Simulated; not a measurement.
# Collinear magnetic orders of Fe (Iron) in P6_3/mmc, not its usual structure

Does Fe (Iron) in P6_3/mmc, not its usual structure prefer parallel or opposed moments?

Program: an electronic-structure code. Level of theory: PBEsol; plane-wave spin-polarised DFT, collinear, default PAW files, self-consistent single point. Results are calculated unless marked as measured.

This is not the structure that Fe takes at ambient pressure and room temperature (bcc); it is a model or a phase of other conditions.

The database entry behind the starting cell lists a pressure of 61.0 GPa, so it need not match the best structure at ambient conditions.

## (1) Set-up

It takes space group P6_3/mmc (No. 194, hexagonal). The conventional cell has a = 2.347 Å, b = 2.347 Å, c = 3.797 Å, α = 90.00°, β = 90.00°, γ = 120.00°. Fe has 12 Fe at 2.33 to 2.35 Å nearest.

## (2) Order 1, typed as ferro ++

The first start has every moment pointing the same way.

The input, input.yaml:

```yaml
crystal:
  lattice:
    - [2.347, 0.0, 0.0]
    - [-1.1735, 2.0325616227, 0.0]
    - [0.0, 0.0, 3.797]
  atoms:
    - { symbol: Fe, position: [0.3333333333, 0.6666666667, 0.25], spin: 2.8 }
    - { symbol: Fe, position: [0.6666666667, 0.3333333333, 0.75], spin: 2.8 }
magnetization:
  spin_polarized: true
kpoints:
  mp_grid: { grid: [18, 18, 10] }
hamiltonian:
  xc: pbesol
scf:
  occupations: { method: fermi_dirac, width: 0.15 }
  lower_state_search: "off"
checkpoint:
  write: ground.run
  compress: false
  write_wavefunctions: false
  write_every: 100000
```

Run with:

```sh
dft run input.yaml --threads 2 --pin off --max-ram 5120MiB --backend cpu --events-out ev --progress --plain --runs-dir out
```

Numbers of over 12 decimals in the logs are rounded to 6 here.

What it wrote:

```text
Engine: dft, aarch64-unknown-linux-gnu
Pseudopotentials: kind: paw
Pseudopotential: Fe, paw, valence charge 16, recommended cutoff 420 eV (normal), Fe.paw
Functional definition: PBEsol
  exchange = pbesol_x
  correlation = pbesol_c
Crystal: 2 atoms, lattice volume = 18.113 Å³
Basis set: ecut = 420 eV, 337 PW (Γ)
Bands: 23, of which v1, the nominal top of the filled ones, is band 16 counted from 1 (15 counted from 0)
Symmetry: 24 space group operations
Space group: P63/mmc (ITA 194), of the structure as read, at distance tolerance 2.6e-5 Å
Magnetic group: BNS 194.263 (UNI 1493), of the structure as read, at distance tolerance 2.6e-5 Å
k-points: 222 of 3240
Non-local potential: Fe, projectors of the file, l = 0: 3, l = 1: 2, l = 2: 3, l = 3: 1
PAW form: soft (Blöchl's): semilocal exchange-correlation on the pseudo side does not see the compensation charge
PAW frozen core: Fe, regenerated for the run's functional, and the local potential with it (the file was generated under x = pbe(κ = 0.804, μ = 0.219515), c = pbe(β = 0.066725))
PAW one-centre angular grid: Fe, 590 points (default); XC on 64 Gauss nodes
Initial density: superposition of atomic densities (chi_scale 0.1, normalization cell)
Starting moments: Σ|m| = 5.6 μB on 2 of 2 sites
Initial wavefunctions: pseudopotential atomic-orbital guess
Functional: x = pbesol(κ = 0.804, μ = 0.123457), c = pbesol(β = 0.046)
SCF iter   1: F=—  HF=-8896.746390 eV  |F-HF|=—  |Δ(HF+E_count)|=         —  Δρ=1.99e-1 (↑1.99e-1 ↓9.09e-2)  dr2=1.84e0  dr2_m=3.26e0  M=3.081 μB ∫|m|=3.106 μB  β_m=0.30  ethr=3.10e-3  ⟨swp⟩=4.9  Hψ=37817  notcnv=0
preconditioner: auto → none  [metal: Δε(μ)=0.002 eV  Ē_g=10.819 eV  σ=0.150 eV  W_gap=0.00  n_scr=2 (ndim 8)  ℏωp=34.9 eV  f_vac=0.000  D(μ)=3.72/eV (n_scr^D=66)  sad-step TF]
SCF iter   2: F=—  HF=-8896.783690 eV  |F-HF|=—  |Δ(HF+E_count)|=   3.73e-2  Δρ=1.42e-1 (↑1.42e-1 ↓8.96e-2)  dr2=4.58e-1  dr2_m=2.18e0  M=2.803 μB ∫|m|=2.846 μB  β_m=0.30  ethr=3.10e-3  ⟨swp⟩=2.6  Hψ=17132  notcnv=0  defer=82
SCF iter   3: F=—  HF=-8896.868729 eV  |F-HF|=—  |Δ(HF+E_count)|=   8.50e-2  Δρ=9.75e-2 (↑9.75e-2 ↓9.41e-2)  dr2=1.08e-2  dr2_m=1.52e0  M=2.560 μB ∫|m|=2.617 μB  β_m=0.30  ethr=1.43e-3  ⟨swp⟩=2.1  Hψ=15937  notcnv=0  defer=82
SCF iter   4: F=—  HF=-8897.023344 eV  |F-HF|=—  |Δ(HF+E_count)|=   1.55e-1  Δρ=8.99e-2 (↑8.99e-2 ↓8.85e-2)  dr2=6.56e-4  dr2_m=1.32e0  M=2.237 μB ∫|m|=2.310 μB  β_m=0.30  ethr=3.38e-5  ⟨swp⟩=2.1  Hψ=22169  notcnv=0  defer=87
SCF iter   5: F=—  HF=-8897.160511 eV  |F-HF|=—  |Δ(HF+E_count)|=   1.37e-1  Δρ=8.18e-2 (↑8.16e-2 ↓8.18e-2)  dr2=1.81e-4  dr2_m=1.11e0  M=1.966 μB ∫|m|=2.050 μB  β_m=0.30  ethr=2.05e-6  ⟨swp⟩=2.2  Hψ=16407  notcnv=0  defer=87
SCF iter   6: F=—  HF=-8897.268127 eV  |F-HF|=—  |Δ(HF+E_count)|=   1.08e-1  Δρ=7.47e-2 (↑7.38e-2 ↓7.47e-2)  dr2=1.42e-4  dr2_m=9.16e-1  M=1.730 μB ∫|m|=1.822 μB  β_m=0.30  ethr=5.67e-7  ⟨swp⟩=2.5  Hψ=18220  notcnv=0  defer=83
SCF iter   7: F=—  HF=-8897.353317 eV  |F-HF|=—  |Δ(HF+E_count)|=   8.52e-2  Δρ=6.85e-2 (↑6.85e-2 ↓6.69e-2)  dr2=3.61e-4  dr2_m=7.61e-1  M=1.518 μB ∫|m|=1.614 μB  β_m=0.30  ethr=4.42e-7  ⟨swp⟩=2.2  Hψ=18509  notcnv=0  defer=76
SCF iter   8: F=—  HF=-8897.421120 eV  |F-HF|=—  |Δ(HF+E_count)|=   6.78e-2  Δρ=6.13e-2 (↑6.04e-2 ↓6.13e-2)  dr2=1.15e-4  dr2_m=6.15e-1  M=1.340 μB ∫|m|=1.435 μB  β_m=0.30  ethr=4.42e-7  ⟨swp⟩=2.8  Hψ=17019  notcnv=0  defer=76
SCF iter   9: F=—  HF=-8897.475184 eV  |F-HF|=—  |Δ(HF+E_count)|=   5.41e-2  Δρ=5.57e-2 (↑5.57e-2 ↓5.45e-2)  dr2=1.74e-4  dr2_m=5.04e-1  M=1.177 μB ∫|m|=1.271 μB  β_m=0.30  ethr=3.61e-7  ⟨swp⟩=2.2  Hψ=18873  notcnv=0  defer=72
SCF iter  10: F=—  HF=-8897.518770 eV  |F-HF|=—  |Δ(HF+E_count)|=   4.36e-2  Δρ=5.06e-2 (↑5.06e-2 ↓4.85e-2)  dr2=5.58e-4  dr2_m=4.08e-1  M=1.035 μB ∫|m|=1.126 μB  β_m=0.30  ethr=3.61e-7  ⟨swp⟩=2.2  Hψ=18545  notcnv=0  defer=72
[...]
spin-set hold released at iteration 11 (site moments contracting): the magnetisation degrees of freedom join the quasi-Newton model from the next iteration; the mixer history was flushed
[...]
SCF iter  13: F=—  HF=-8897.658305 eV  |F-HF|=—  |Δ(HF+E_count)|=   7.70e-2  Δρ=3.16e-2 (↑3.16e-2 ↓1.65e-2)  dr2=2.77e-2  dr2_m=9.44e-2  M=0.450 μB ∫|m|=0.505 μB  β_m=0.42  ethr=1.40e-7  ⟨swp⟩=3.6  Hψ=26499  notcnv=0  defer=67
SCF iter  14: F=—  HF=-8897.685373 eV  |F-HF|=—  |Δ(HF+E_count)|=   2.71e-2  Δρ=2.80e-3 (↑2.80e-3 ↓2.19e-3)  dr2=7.32e-4  dr2_m=7.23e-4  M=-0.026 μB ∫|m|=0.026 μB  β_m=0.71  ethr=1.40e-7  ⟨swp⟩=3.6  Hψ=28398  notcnv=0  defer=68
SCF iter  15: F=—  HF=-8897.686032 eV  |F-HF|=—  |Δ(HF+E_count)|=   6.59e-4  Δρ=8.04e-4 (↑6.97e-4 ↓8.04e-4)  dr2=1.07e-5  dr2_m=8.78e-5  M=-0.002 μB ∫|m|=0.008 μB  β_m=0.86  ethr=1.40e-7  ⟨swp⟩=2.1  Hψ=19814  notcnv=0  defer=57
SCF iter  16: F=—  HF=-8897.686189 eV  |F-HF|=—  |Δ(HF+E_count)|=   1.57e-4  Δρ=1.33e-4 (↑1.33e-4 ↓7.73e-5)  dr2=9.22e-7  dr2_m=1.20e-6  M=0.001 μB ∫|m|=0.002 μB  β_m=0.85  ethr=3.36e-8  ⟨swp⟩=2.4  Hψ=17105  notcnv=0  defer=57
SCF iter  17: F=—  HF=-8897.686190 eV  |F-HF|=—  |Δ(HF+E_count)|=   7.00e-7  Δρ=3.66e-5 (↑2.55e-5 ↓3.66e-5)  dr2=1.57e-7  dr2_m=3.10e-8  M=0.000 μB ∫|m|=0.000 μB  β_m=0.78  ethr=2.88e-9  ⟨swp⟩=2.2  Hψ=15463  notcnv=0  defer=57
iter 18 did not close the SCF: its close was put off for a magnetic moment that had not settled (scf_convergence_deferred on its scf_iter line)
SCF iter  18: F=-8897.686190 eV  HF=-8897.686190 eV  |F-HF|=1.24e-9  |Δ(HF+E_count)|=   5.71e-8  Δρ=5.73e-6 (↑5.73e-6 ↓4.64e-6)  dr2=3.39e-10  dr2_m=4.36e-9  M=-0.000 μB ∫|m|=0.000 μB  β_m=0.89  ethr=3.13e-10  ⟨swp⟩=2.4  Hψ=19865  notcnv=0
iter 19 did not close the SCF: its close was put off for a magnetic moment that had not settled (scf_convergence_deferred on its scf_iter line)
SCF iter  19: F=-8897.686190 eV  HF=-8897.686190 eV  |F-HF|=5.82e-11  |Δ(HF+E_count)|=   2.82e-9  Δρ=6.19e-7 (↑6.19e-7 ↓5.54e-7)  dr2=5.24e-12  dr2_m=5.44e-11  M=0.000 μB ∫|m|=0.000 μB  β_m=0.94  ethr=1.06e-12  ⟨swp⟩=1.7  Hψ=32463  notcnv=0
SCF iter  20: F=-8897.686190 eV  HF=-8897.686190 eV  |F-HF|=3.64e-12  |Δ(HF+E_count)|=  8.00e-11  Δρ=7.59e-8 (↑5.67e-8 ↓7.59e-8)  dr2=5.26e-13  dr2_m=5.09e-13  M=-0.000 μB ∫|m|=0.000 μB  ethr=1.00e-12  ⟨swp⟩=1.1  Hψ=22787  notcnv=0
WARN: the starting moments were not kept: the SCF closed with an absolute magnetisation of 6.0e-7 μB, where they sum to 5.6 μB in size (2 sites). That is at most 0.1 of that sum. Measured as dr2_m measures the in/out step, that magnetisation stands 2.8e-13 eV from none, at or under the dr2_threshold of 1.0e-7 eV: it is no larger than a step whose dr2_m would equal this threshold. The system may hold no moment; this S [...]
SCF 1 converged in 20 iterations: F = -8897.686190 eV  dr2 = 5.26e-13
  greatest PAW one-centre occupation: 1.000 electrons in one spin orbital (limit 2), on the Fe atom at site 1 (counted from 0), in its partial waves of l = 0
SCF converged after 20 iterations
Magnetization: -0.0000 μB (16.0000 up, 16.0000 down)
Absolute magnetization: 0.0000 μB (∫|ρ↑−ρ↓|, with the PAW one-centre terms)
Spin contamination: 0.0000 ħ² per cell (⟨S²⟩ above its minimum at these occupations)
Per-site moments (μB) at R_I (Å): [(-1.9823244900680642e-7, 0.962146), (-1.9823244916372722e-7, 0.962146)]
Free energy (F): -8897.686190 eV
Harris-Foulkes:  -8897.686190 eV  (|F-HF|=3.64e-12)
Internal energy: -8897.517402 eV  (E = F + TS)
E sigma→0 (E₀):  -8897.601796 eV
Entropy (-TS):   -0.168787 eV (-84.394 meV/atom)
Fermi energy:    24.074886 eV
--- Per-component energies (eV) ---
  E_band       = -263.098781
  E_kinetic    = 720.811718
  E_local      = -3553.669698  (includes V_loc(G=0)·N_el)
  E_nonlocal   = 427.210370
  E_hartree    = 1520.530621
  E_xc         = -240.967128
  E_vxc        = -311.841367  (∫ρ·V_xc dr)
  E_paw        = -2664.180940  (= ΣΔE_a)
  E_vpaw       = -586.672612  (= ΣTr[D̂ρ^β])
  E_aug_tail   = 0.001583  (compensation charges beyond the density's cutoff)
  E_ewald      = -5107.612330
  E_core_change = 0.358403  (= ΣΔE_core)
  E_smearing   = -0.168787  (= −TS)
  E_closure    = 0.000000  (closes the sum)
  Σ components = -8897.686190   (vs F -8897.686190, Δ=0.00e0)
```

Wall time 11 s (2 threads of Arm Neoverse V1, shared host); peak memory 0.38 GiB.

The site moment vanishes on all atoms.

The run ends non-magnetic by the rule used here (no moment over 0.15 μB; the largest is 0.000).

## (3) Start 2: antiferro +−

Now an order with opposed moments, at the same cutoff and smearing.

input.yaml, the sections that differ from step 2:

```yaml
crystal:
  lattice:
    - [2.347, 0.0, 0.0]
    - [-1.1735, 2.0325616227, 0.0]
    - [0.0, 0.0, 3.797]
  atoms:
    - { symbol: Fe, position: [0.3333333333, 0.6666666667, 0.25], spin: 2.8 }
    - { symbol: Fe, position: [0.6666666667, 0.3333333333, 0.75], spin: -2.8 }
output:
  write_density: true
  write_potential: true
  elf: true
  volumetric_format: npy
# magnetization, kpoints, hamiltonian, scf, checkpoint: as in step 2
```

What it wrote:

```text
[...]
Crystal: 2 atoms, lattice volume = 18.113 Å³
Basis set: ecut = 420 eV, 337 PW (Γ)
Bands: 23, of which v1, the nominal top of the filled ones, is band 16 counted from 1 (15 counted from 0)
Symmetry: 12 space group operations
[...]
k-points: 222 of 3240 (time reversal used)
[...]
Starting moments: Σ|m| = 5.6 μB on 2 of 2 sites
Starting magnetic order: antiferromagnet; an inversion exchanges its spin sublattices: spin-degenerate at every k-point
[...]
SCF iter   1: F=—  HF=-8897.309698 eV  |F-HF|=—  |Δ(HF+E_count)|=         —  Δρ=1.48e-1 (↑1.48e-1 ↓1.48e-1)  dr2=2.25e0  dr2_m=2.75e0  M=0.000 μB ∫|m|=3.259 μB  β_m=0.30  ethr=3.10e-3  ⟨swp⟩=4.9  Hψ=38944  notcnv=0  defer=4
[...]
SCF iter  23: F=-8897.686190 eV  HF=-8897.686190 eV  |F-HF|=1.16e-8  |Δ(HF+E_count)|=  4.24e-10  Δρ=3.87e-6 (↑3.87e-6 ↓3.70e-6)  dr2=1.18e-8  dr2_m=2.66e-11  M=0.000 μB ∫|m|=0.000 μB  ethr=1.07e-12  ⟨swp⟩=1.2  Hψ=29887  notcnv=0
[...]
SCF 1 converged in 23 iterations: F = -8897.686190 eV  dr2 = 1.18e-8
[...]
SCF converged after 23 iterations
Magnetization: 0.0000 μB (16.0000 up, 16.0000 down)
Absolute magnetization: 0.0000 μB (∫|ρ↑−ρ↓|, with the PAW one-centre terms)
[...]
Per-site moments (μB) at R_I (Å): [(3.321464314385316e-6, 0.962146), (4.850466646981418e-6, 0.962146)]
Free energy (F): -8897.686190 eV
[...]
Internal energy: -8897.517403 eV  (E = F + TS)
E sigma→0 (E₀):  -8897.601796 eV
Entropy (-TS):   -0.168787 eV (-84.393 meV/atom)
Fermi energy:    24.074897 eV
[...]
--- Band table (eV; the first three rows and the last of 444) ---
  k-point 0 ↑: bands = [... 12 lower, 22.1081, 22.6336, 22.6336, 23.2062, 23.2062, 24.2549, 24.9474, 24.9474, ... 3 higher]
  k-point 1 ↑: bands = [... 12 lower, 22.0656, 22.5874, 22.5874, 23.3076, 23.3076, 23.8994, 24.9434, 24.9434, ... 3 higher]
  k-point 2 ↑: bands = [... 12 lower, 21.9862, 22.4649, 22.4649, 23.0778, 23.5574, 23.5574, 24.9183, 24.9183, ... 3 higher]
  k-point 221 ↓: bands = [... 12 lower, 21.4581, 21.4581, 23.1951, 23.1951, 25.0120, 25.0120, 32.0242, 32.0242, ... 3 higher]
```

It took 25 s on 2 threads; peak memory 0.45 GiB.

The site moment vanishes on all atoms.

The run ends non-magnetic by the rule used here (no moment over 0.15 μB; the largest is 0.000).

Valence density in the ac plane at fractional y = 0.333, with atoms of Fe within 0.2 Å of it. It is the smooth field of the valence electrons, not physical close to the nuclei.

Ten steps, logarithmic in the rise over the least value, from '_' (0 e/Å³) to '@' (35 e/Å³):
```
__________....::--::....
__________::==++**++==::
..______..==**##%%##**==
::______::++##@@@@@@##++
::______::++##@@@@@@##++
::______::==##%%@@%%##==
..______..--++**##**++--
__________..--======--..
____________..........__
________________________
________________________
....::....______________
::------::..__________..
::--==--::..__________..
::--==--::..__________..
..::::::..______________
__......________________
________________________
________________..______
```
Columns run along a (2.3 Å), rows up along c (3.8 Å). Atoms in or near the plane, at fractional coordinates: Fe at (0.67, 0.75).

ELF in the ac plane at fractional y = 0.333, with atoms of Fe within 0.2 Å of it. It is the smooth field of the valence electrons, not physical close to the nuclei.

Values, 19 rows by 12 columns:
```
0.24 0.31 0.35 0.31 0.24 0.19 0.20 0.24 0.25 0.24 0.20 0.19
0.18 0.26 0.33 0.26 0.18 0.22 0.33 0.43 0.47 0.43 0.33 0.22
0.19 0.22 0.30 0.22 0.19 0.32 0.51 0.66 0.72 0.66 0.51 0.32
0.23 0.21 0.28 0.21 0.23 0.41 0.64 0.81 0.86 0.81 0.64 0.41
0.24 0.21 0.28 0.21 0.24 0.43 0.67 0.84 0.89 0.84 0.67 0.43
0.21 0.21 0.29 0.21 0.21 0.37 0.59 0.75 0.80 0.75 0.59 0.37
0.18 0.23 0.32 0.23 0.18 0.27 0.42 0.55 0.60 0.55 0.42 0.27
0.20 0.29 0.35 0.29 0.20 0.19 0.25 0.32 0.35 0.32 0.25 0.19
0.28 0.32 0.32 0.32 0.28 0.22 0.19 0.19 0.19 0.19 0.19 0.22
0.28 0.23 0.21 0.23 0.28 0.31 0.28 0.24 0.22 0.24 0.28 0.31
0.20 0.17 0.16 0.17 0.20 0.27 0.34 0.36 0.36 0.37 0.34 0.27
0.18 0.19 0.20 0.19 0.18 0.20 0.28 0.37 0.40 0.37 0.28 0.20
0.21 0.26 0.28 0.26 0.21 0.19 0.24 0.33 0.38 0.33 0.23 0.19
0.24 0.30 0.33 0.30 0.24 0.19 0.22 0.31 0.36 0.31 0.21 0.19
0.23 0.29 0.31 0.29 0.23 0.19 0.22 0.32 0.37 0.32 0.22 0.19
0.20 0.22 0.24 0.23 0.19 0.19 0.25 0.35 0.39 0.35 0.25 0.19
0.18 0.17 0.17 0.17 0.18 0.23 0.32 0.38 0.40 0.38 0.32 0.23
0.24 0.19 0.17 0.19 0.24 0.30 0.33 0.31 0.29 0.31 0.33 0.30
0.30 0.28 0.27 0.28 0.30 0.27 0.22 0.19 0.18 0.19 0.22 0.27
```
Columns run along a (2.3 Å), rows up along c (3.8 Å). Atoms in or near the plane, at fractional coordinates: Fe at (0.67, 0.75).

## (4) What came out

```
lowest state found        : non-magnetic
starts that kept a moment : 0 of 2
```

**Reading.** None of the 2 starts keeps a moment, so these runs find no magnetism at this level; orders in larger cells may still exist. The runs' energies spread over under 0.001 meV an atom.

**Limits.** Only free energies at a smearing of 0.15 eV are compared; with states at the Fermi level the differences shift at zero width. Only the starts of this study were tried; further patterns, canted and longer-period orders are not in the ranking. The cell is a database entry; whether it is the phase that this substance takes at low temperature was not checked, so the results belong to this structure alone. The program's own search for lower states was off in the run that this rests on.

[Logs and program files are shortened in this print: banners, set-up blocks, solver, clock and traceback lines can be left out without a mark of their own.]

[Logs are printed without paths, hosts, clocks, repeated set-up lines and the standing remarks that a program may print on its own settings, such as how far it seeks lower states.]

[Hosts, paths, dates, database ids (printed as entryN), source tags and the programs' standing remarks are cut or masked in the printed files.]

[Where a cell is said to come from a database of computed structures, the database is the Materials Project.]
